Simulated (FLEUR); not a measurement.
# Collinear magnetic orders of GeRh with FLEUR

A self-consistent run ends on one state, which hangs on the start. Several orders of GeRh are started in FLEUR and their energies compared.

Main program and level: FLEUR MaX-R8.1; PBE; all-electron FLAPW, Dirac cores, scalar-relativistic bands.

Report form: the programs' logs are mostly left out.

## (1) Starting point

The structure is cubic, space group P2_13 (No. 198). Conventional cell: a = 4.908 Å, b = 4.908 Å, c = 4.908 Å, α = 90.00°, β = 90.00°, γ = 90.00°. Ge has 4 Rh at 2.42 to 2.47 Å nearest. Rh has 4 Ge at 2.42 to 2.47 Å nearest. Farther neighbours are not listed.

Coordinates:

```
Ge Rh
1.0
     4.90839    0.00000    0.00000
     0.00000    4.90839    0.00000
     0.00000    0.00000    4.90839
Ge Rh
4 4
Direct
  0.16628 0.33372 0.66628
  0.33372 0.66628 0.16628
  0.66628 0.16628 0.33372
  0.83372 0.83372 0.83372
  0.88221 0.61779 0.38221
  0.61779 0.38221 0.88221
  0.38221 0.88221 0.61779
  0.11779 0.11779 0.11779
```

The cell comes from a database of computed structures and need not be the stable phase.

## (2) Start 1: ferro ++++

The parallel start comes first: it shows whether parallel moments hold.

inpgen writes inp.xml from crystal.txt; cutoffs, mixing, functional, smearing and local orbitals are then set in the file. The k list default-1 (kpts.xml, not shown) is a Γ-centred 6×6×6 mesh; where the ranks do not divide the number of points, some are split in two of half the weight.

The input, inp.xml:

```
<?xml version="1.0" encoding="UTF-8" standalone="no"?>
<fleurInput fleurInputVersion="0.39">
   <comment>
      GeRh
   </comment>
   <calculationSetup>
      <cutoffs Kmax="3.69" Gmax="11.1" GmaxXC="11.1" numbands="0"/>
      <scfLoop itmax="90" minDistance="0.00002" maxIterBroyd="15" imix="Anderson" alpha="0.05" precondParam="0.0" spinf="2.0" sdNocoIR="T"/>
      <coreElectrons ctail="T" frcor="F" kcrel="0" coretail_lmax="0"/>
      <xcFunctional name="pbe" relativisticCorrections="F"/>
      <magnetism jspins="2"/>
      <soc l_soc="F" theta="0.0" phi="0.0" spav="F"/>
      <expertModes spex="0" secvar="F"/>
      <geometryOptimization l_f="F" forcealpha="1.0" forcemix="BFGS" epsdisp="0.00001" epsforce="0.00001"/>
      <ldaU l_linMix="F" mixParam="0.05" spinf="1.0"/>
   </calculationSetup>
   <cell>
      <bzIntegration valenceElectrons="116.0" mode="hist" fermiSmearingEnergy="0.00183747">
         <kPointListSelection listName="default-1"/>
         <xi:include xmlns:xi="http://www.w3.org/2001/XInclude" href="kpts.xml"> </xi:include>
      </bzIntegration>
      <xi:include xmlns:xi="http://www.w3.org/2001/XInclude" href="sym.xml"> </xi:include>
      <bulkLattice scale="1.0">
         <bravaisMatrix>
            <row-1>    9.2755109796910524     0.0000000000000000     0.0000000000000000</row-1>
            <row-2>    0.0000000000000000     9.2755109796910524     0.0000000000000000</row-2>
            <row-3>    0.0000000000000000     0.0000000000000000     9.2755109796910524</row-3>
         </bravaisMatrix>
      </bulkLattice>
   </cell>
   <atomSpecies>
      <species name="Germanium (Ge)" element="Ge" atomicNumber="32">
         <mtSphere radius="2.22" gridPoints="735" logIncrement="0.017"/>
         <atomicCutoffs lmax="8" lnonsphr="6"/>
         <electronConfig flipSpins="F">
            <coreConfig>(1s1/2) (2s1/2) (2p1/2) (2p3/2) (3s1/2) (3p1/2) (3p3/2)</coreConfig>
            <valenceConfig>(4s1/2) (3d3/2) (3d5/2) (4p1/2) (4p3/2)</valenceConfig>
            <stateOccupation state="(4p1/2)" spinUp="0.333333" spinDown="0.333333"/>
            <stateOccupation state="(4p3/2)" spinUp="0.666667" spinDown="0.666667"/>
         </electronConfig>
         <energyParameters s="4" p="4" d="3" f="4"/>
      </species>
      <species name="Rhodium (R1.001" element="Rh" atomicNumber="45">
         <mtSphere radius="2.22" gridPoints="735" logIncrement="0.017"/>
         <atomicCutoffs lmax="8" lnonsphr="6"/>
         <electronConfig flipSpins="F">
            <coreConfig>(1s1/2) (2s1/2) (2p1/2) (2p3/2) (3s1/2) (3p1/2) (3p3/2) (4s1/2) (3d3/2) (3d5/2)</coreConfig>
            <valenceConfig>(4p1/2) (4p3/2) (5s1/2) (4d3/2) (4d5/2)</valenceConfig>
            <stateOccupation state="(5s1/2)" spinUp="0.5" spinDown="0.5"/>
            <stateOccupation state="(4d3/2)" spinUp="1.6" spinDown="1.6"/>
            <stateOccupation state="(4d5/2)" spinUp="2.9005" spinDown="1.8995"/>
         </electronConfig>
         <energyParameters s="5" p="5" d="4" f="4"/>
         <lo type="SCLO" l="1" n="4" eDeriv="0"/>
      </species>
   </atomSpecies>
   <atomGroups>
      <atomGroup species="Germanium (Ge)">
         <relPos label="                   1">.1662818700 .3337181300 -.3337181300</relPos>
         <relPos label="                   2">.3337181300 -.3337181300 .1662818700</relPos>
         <relPos label="                   3">-.3337181300 .1662818700 .3337181300</relPos>
         <relPos label="                   4">-.1662818700 -.1662818700 -.1662818700</relPos>
         <force calculate="T" relaxXYZ="TTT"/>
      </atomGroup>
      <atomGroup species="Rhodium (R1.001">
         <relPos label="                   5">-.1177905600 -.3822094400 .3822094400</relPos>
         <relPos label="                   6">-.3822094400 .3822094400 -.1177905600</relPos>
         <relPos label="                   7">.3822094400 -.1177905600 -.3822094400</relPos>
         <relPos label="                   8">.1177905600 .1177905600 .1177905600</relPos>
         <force calculate="T" relaxXYZ="TTT"/>
      </atomGroup>
   </atomGroups>
   <output dos="F" band="F" slice="F">
      <bandDOS minEnergy="-.5*Htr" maxEnergy="0.5*Htr" sigma="0.015" storeEVData="T"/>
      <plotting iplot="0" polar="F">
         <plot TwoD="T" vec1="  1.0  0.0  0.0" vec2="  0.0  1.0  0.0" vec3="  0.0  0.0  1.0" zero="  0.0  0.0  0.0" file="plot"/>
      </plotting>
      <moessbauerParams electricFieldGradient="F" isomerShift="F" coreHyperfine="F" valenceHyperfine="F"/>
   </output>
</fleurInput>
```

The input, crystal.txt:

```
GeRh
&input film=F cartesian=F /
4.90838903000  0.00000000000  0.00000000000
0.00000000000  4.90838903000  0.00000000000
0.00000000000  0.00000000000  4.90838903000
1.8897261246
1.0 1.0 1.0

8
32 0.16628187000  0.33371813000  0.66628187000
32 0.33371813000  0.66628187000  0.16628187000
32 0.66628187000  0.16628187000  0.33371813000
32 0.83371813000  0.83371813000  0.83371813000
45 0.88220944000  0.61779056000  0.38220944000 : 1.001
45 0.61779056000  0.38220944000  0.88220944000 : 1.001
45 0.38220944000  0.88220944000  0.61779056000 : 1.001
45 0.11779056000  0.11779056000  0.11779056000 : 1.001

&kpt div1=6 div2=6 div3=6 gamma=T /
```

Started as:

```console
$ OMP_NUM_THREADS=1 inpgen -f crystal.txt > inpgen.log  # inp.xml is then edited as shown
$ OMP_NUM_THREADS=1 mpirun -n 4 fleur_MPI > fleur.log
```

The job ended after 5.1 min (4 MPI ranks of AMD EPYC (Zen 3), shared host; peak memory 0.39 GiB; 19 min of CPU time).

The spin moment in the muffin-tin sphere vanishes on all atoms.

Read from the output:

```yaml
free_energy: -749333.8917 eV
program_s_band_gap_on_this_mesh_in_a_metal_only_a_level_spacing: 0 eV
final_state: non-magnetic
```

After 21 cycles the seed has died away: no moment is left.

## (3) Start 2: antiferro ++--

An opposed order shows whether neighbours prefer unlike signs.

inp.xml: that of step 2 with these lines changed.

```diff
@@ -55,2 +55,15 @@
       </species>
+      <species name="Rhodium (R-1.001" element="Rh" atomicNumber="45">
+         <mtSphere radius="2.22" gridPoints="735" logIncrement="0.017"/>
+         <atomicCutoffs lmax="8" lnonsphr="6"/>
+         <electronConfig flipSpins="F">
+            <coreConfig>(1s1/2) (2s1/2) (2p1/2) (2p3/2) (3s1/2) (3p1/2) (3p3/2) (4s1/2) (3d3/2) (3d5/2)</coreConfig>
+            <valenceConfig>(4p1/2) (4p3/2) (5s1/2) (4d3/2) (4d5/2)</valenceConfig>
+            <stateOccupation state="(5s1/2)" spinUp="0.5" spinDown="0.5"/>
+            <stateOccupation state="(4d3/2)" spinUp="1.6" spinDown="1.6"/>
+            <stateOccupation state="(4d5/2)" spinUp="1.8995" spinDown="2.9005"/>
+         </electronConfig>
+         <energyParameters s="5" p="5" d="4" f="4"/>
+         <lo type="SCLO" l="1" n="4" eDeriv="0"/>
+      </species>
    </atomSpecies>
@@ -60,2 +73,5 @@
          <relPos label="                   2">.3337181300 -.3337181300 .1662818700</relPos>
+         <force calculate="T" relaxXYZ="TTT"/>
+      </atomGroup>
+      <atomGroup species="Germanium (Ge)">
          <relPos label="                   3">-.3337181300 .1662818700 .3337181300</relPos>
@@ -67,2 +83,5 @@
          <relPos label="                   6">-.3822094400 .3822094400 -.1177905600</relPos>
+         <force calculate="T" relaxXYZ="TTT"/>
+      </atomGroup>
+      <atomGroup species="Rhodium (R-1.001">
          <relPos label="                   7">.3822094400 -.1177905600 -.3822094400</relPos>
```

crystal.txt: that of step 2 with these lines changed.

```diff
@@ -15,4 +15,4 @@
 45 0.61779056000  0.38220944000  0.88220944000 : 1.001
-45 0.38220944000  0.88220944000  0.61779056000 : 1.001
-45 0.11779056000  0.11779056000  0.11779056000 : 1.001
+45 0.38220944000  0.88220944000  0.61779056000 : -1.001
+45 0.11779056000  0.11779056000  0.11779056000 : -1.001
```

Run time: 17 min. Hardware: 4 MPI ranks; peak memory 0.81 GiB.

The spin moment in the muffin-tin sphere vanishes on all atoms.

Read from the output:

```
free energy                                                       : -749333.8917 eV
program's band gap on this mesh (in a metal only a level spacing) : 0 eV
final state                                                       : non-magnetic
```

It ends in the same state without moments as the first start; the 1.2e-4 meV a seeded atom between them is numerical noise.

## (4) Start 3: ferri +++-

inp.xml: that of step 3 with these lines changed.

```diff
@@ -73,2 +73,3 @@
          <relPos label="                   2">.3337181300 -.3337181300 .1662818700</relPos>
+         <relPos label="                   3">-.3337181300 .1662818700 .3337181300</relPos>
          <force calculate="T" relaxXYZ="TTT"/>
@@ -76,3 +77,2 @@
       <atomGroup species="Germanium (Ge)">
-         <relPos label="                   3">-.3337181300 .1662818700 .3337181300</relPos>
          <relPos label="                   4">-.1662818700 -.1662818700 -.1662818700</relPos>
@@ -83,2 +83,3 @@
          <relPos label="                   6">-.3822094400 .3822094400 -.1177905600</relPos>
+         <relPos label="                   7">.3822094400 -.1177905600 -.3822094400</relPos>
          <force calculate="T" relaxXYZ="TTT"/>
@@ -86,3 +87,2 @@
       <atomGroup species="Rhodium (R-1.001">
-         <relPos label="                   7">.3822094400 -.1177905600 -.3822094400</relPos>
          <relPos label="                   8">.1177905600 .1177905600 .1177905600</relPos>
```

crystal.txt: that of step 3 with these lines changed.

```diff
@@ -15,3 +15,3 @@
 45 0.61779056000  0.38220944000  0.88220944000 : 1.001
-45 0.38220944000  0.88220944000  0.61779056000 : -1.001
+45 0.38220944000  0.88220944000  0.61779056000 : 1.001
 45 0.11779056000  0.11779056000  0.11779056000 : -1.001
```

It took 9.8 min on 4 MPI ranks; peak memory 0.65 GiB.

The spin moment in the muffin-tin sphere vanishes on all atoms.

This step gave:

* free energy: -749333.8917 eV
* program's band gap on this mesh (in a metal only a level spacing): 4.83e-7 eV
* final state: non-magnetic

It ends in the same state without moments as the first start; the 3.0e-4 meV a seeded atom between them is numerical noise.

## (5) Start 4: no spin polarisation

Without spin polarisation no moment can form, so the difference from the other runs is what forming moments gains.

inp.xml: that of step 4 with these lines changed.

```diff
@@ -10,3 +10,3 @@
       <xcFunctional name="pbe" relativisticCorrections="F"/>
-      <magnetism jspins="2"/>
+      <magnetism jspins="1"/>
       <soc l_soc="F" theta="0.0" phi="0.0" spav="F"/>
@@ -42,3 +42,3 @@
       </species>
-      <species name="Rhodium (R1.001" element="Rh" atomicNumber="45">
+      <species name="Rhodium (Rh)" element="Rh" atomicNumber="45">
          <mtSphere radius="2.22" gridPoints="735" logIncrement="0.017"/>
@@ -48,18 +48,5 @@
             <valenceConfig>(4p1/2) (4p3/2) (5s1/2) (4d3/2) (4d5/2)</valenceConfig>
-            <stateOccupation state="(5s1/2)" spinUp="0.5" spinDown="0.5"/>
-            <stateOccupation state="(4d3/2)" spinUp="1.6" spinDown="1.6"/>
-            <stateOccupation state="(4d5/2)" spinUp="2.9005" spinDown="1.8995"/>
-         </electronConfig>
-         <energyParameters s="5" p="5" d="4" f="4"/>
-         <lo type="SCLO" l="1" n="4" eDeriv="0"/>
-      </species>
-      <species name="Rhodium (R-1.001" element="Rh" atomicNumber="45">
-         <mtSphere radius="2.22" gridPoints="735" logIncrement="0.017"/>
-         <atomicCutoffs lmax="8" lnonsphr="6"/>
-         <electronConfig flipSpins="F">
-            <coreConfig>(1s1/2) (2s1/2) (2p1/2) (2p3/2) (3s1/2) (3p1/2) (3p3/2) (4s1/2) (3d3/2) (3d5/2)</coreConfig>
-            <valenceConfig>(4p1/2) (4p3/2) (5s1/2) (4d3/2) (4d5/2)</valenceConfig>
-            <stateOccupation state="(5s1/2)" spinUp="0.5" spinDown="0.5"/>
-            <stateOccupation state="(4d3/2)" spinUp="1.6" spinDown="1.6"/>
-            <stateOccupation state="(4d5/2)" spinUp="1.8995" spinDown="2.9005"/>
+            <stateOccupation state="(5s1/2)" spinUp="0.500000" spinDown="0.500000"/>
+            <stateOccupation state="(4d3/2)" spinUp="1.600000" spinDown="1.600000"/>
+            <stateOccupation state="(4d5/2)" spinUp="2.400000" spinDown="2.400000"/>
          </electronConfig>
@@ -74,5 +61,2 @@
          <relPos label="                   3">-.3337181300 .1662818700 .3337181300</relPos>
-         <force calculate="T" relaxXYZ="TTT"/>
-      </atomGroup>
-      <atomGroup species="Germanium (Ge)">
          <relPos label="                   4">-.1662818700 -.1662818700 -.1662818700</relPos>
@@ -80,3 +64,3 @@
       </atomGroup>
-      <atomGroup species="Rhodium (R1.001">
+      <atomGroup species="Rhodium (Rh)">
          <relPos label="                   5">-.1177905600 -.3822094400 .3822094400</relPos>
@@ -84,5 +68,2 @@
          <relPos label="                   7">.3822094400 -.1177905600 -.3822094400</relPos>
-         <force calculate="T" relaxXYZ="TTT"/>
-      </atomGroup>
-      <atomGroup species="Rhodium (R-1.001">
          <relPos label="                   8">.1177905600 .1177905600 .1177905600</relPos>
```

The input, crystal.txt:

```
GeRh
&input film=F cartesian=F /
4.90838903000  0.00000000000  0.00000000000
0.00000000000  4.90838903000  0.00000000000
0.00000000000  0.00000000000  4.90838903000
1.8897261246
1.0 1.0 1.0

8
32 0.16628187000  0.33371813000  0.66628187000
32 0.33371813000  0.66628187000  0.16628187000
32 0.66628187000  0.16628187000  0.33371813000
32 0.83371813000  0.83371813000  0.83371813000
45 0.88220944000  0.61779056000  0.38220944000
45 0.61779056000  0.38220944000  0.88220944000
45 0.38220944000  0.88220944000  0.61779056000
45 0.11779056000  0.11779056000  0.11779056000

&kpt div1=6 div2=6 div3=6 gamma=T /
```

It took 2.2 min on 4 MPI ranks; peak memory 0.33 GiB; 8.5 min of CPU time.

This step gave:

```
free energy                                                       : -749333.8917 eV
program's band gap on this mesh (in a metal only a level spacing) : 0 eV
final state                                                       : non-magnetic (no spin polarisation)
```

It ends in the same state without moments as the first start; the 1.7e-5 meV a seeded atom between them is numerical noise.

## (6) Ranking

Free energies are divided by the number of seeded atoms.

Orders:

| start | final state | typed order kept | energy over the lowest (meV a seeded atom) | largest sphere moment (μB) | net moment (μB a primitive cell) | mesh matched | CPU time (s) |
| --- | --- | --- | --- | --- | --- | --- | --- |
| ferro ++++ | non-magnetic | no | 1.16e-4 | 0 | 0 | yes | 1132 |
| antiferro ++-- | non-magnetic | no | 0 | 0 | 0 | yes | 3986 |
| ferri +++- | non-magnetic | no | 4.19e-4 | 0 | 0 | yes | 2239 |
| no spin polarisation | non-magnetic | - | 9.87e-5 | 0 | 0 | yes | 509.1 |

## (7) Outcome

```
lowest state found       : non-magnetic (typed antiferro ++--)
largest site spin moment : 0 μB
```

What this shows: The lowest state carries no moment above 0.15 μB, and no start kept one. Only 4 starts were tried; other patterns of signs, canted and longer-period orders were not. With 4 seeded atoms in the first cell, sign patterns within that cell may remain untried.

[Logs and program files are shortened in this print: banners, set-up blocks, solver, clock and traceback lines can be left out without a mark of their own.]

[Logs are printed without paths, hosts, clocks, repeated set-up lines and the standing remarks that a program may print on its own settings, such as how far it seeks lower states.]

[Hosts, paths, dates, database ids (printed as entryN), source tags and the programs' standing remarks are cut or masked in the printed files.]

[Where a cell is said to come from a database of computed structures, the database is the Materials Project.]
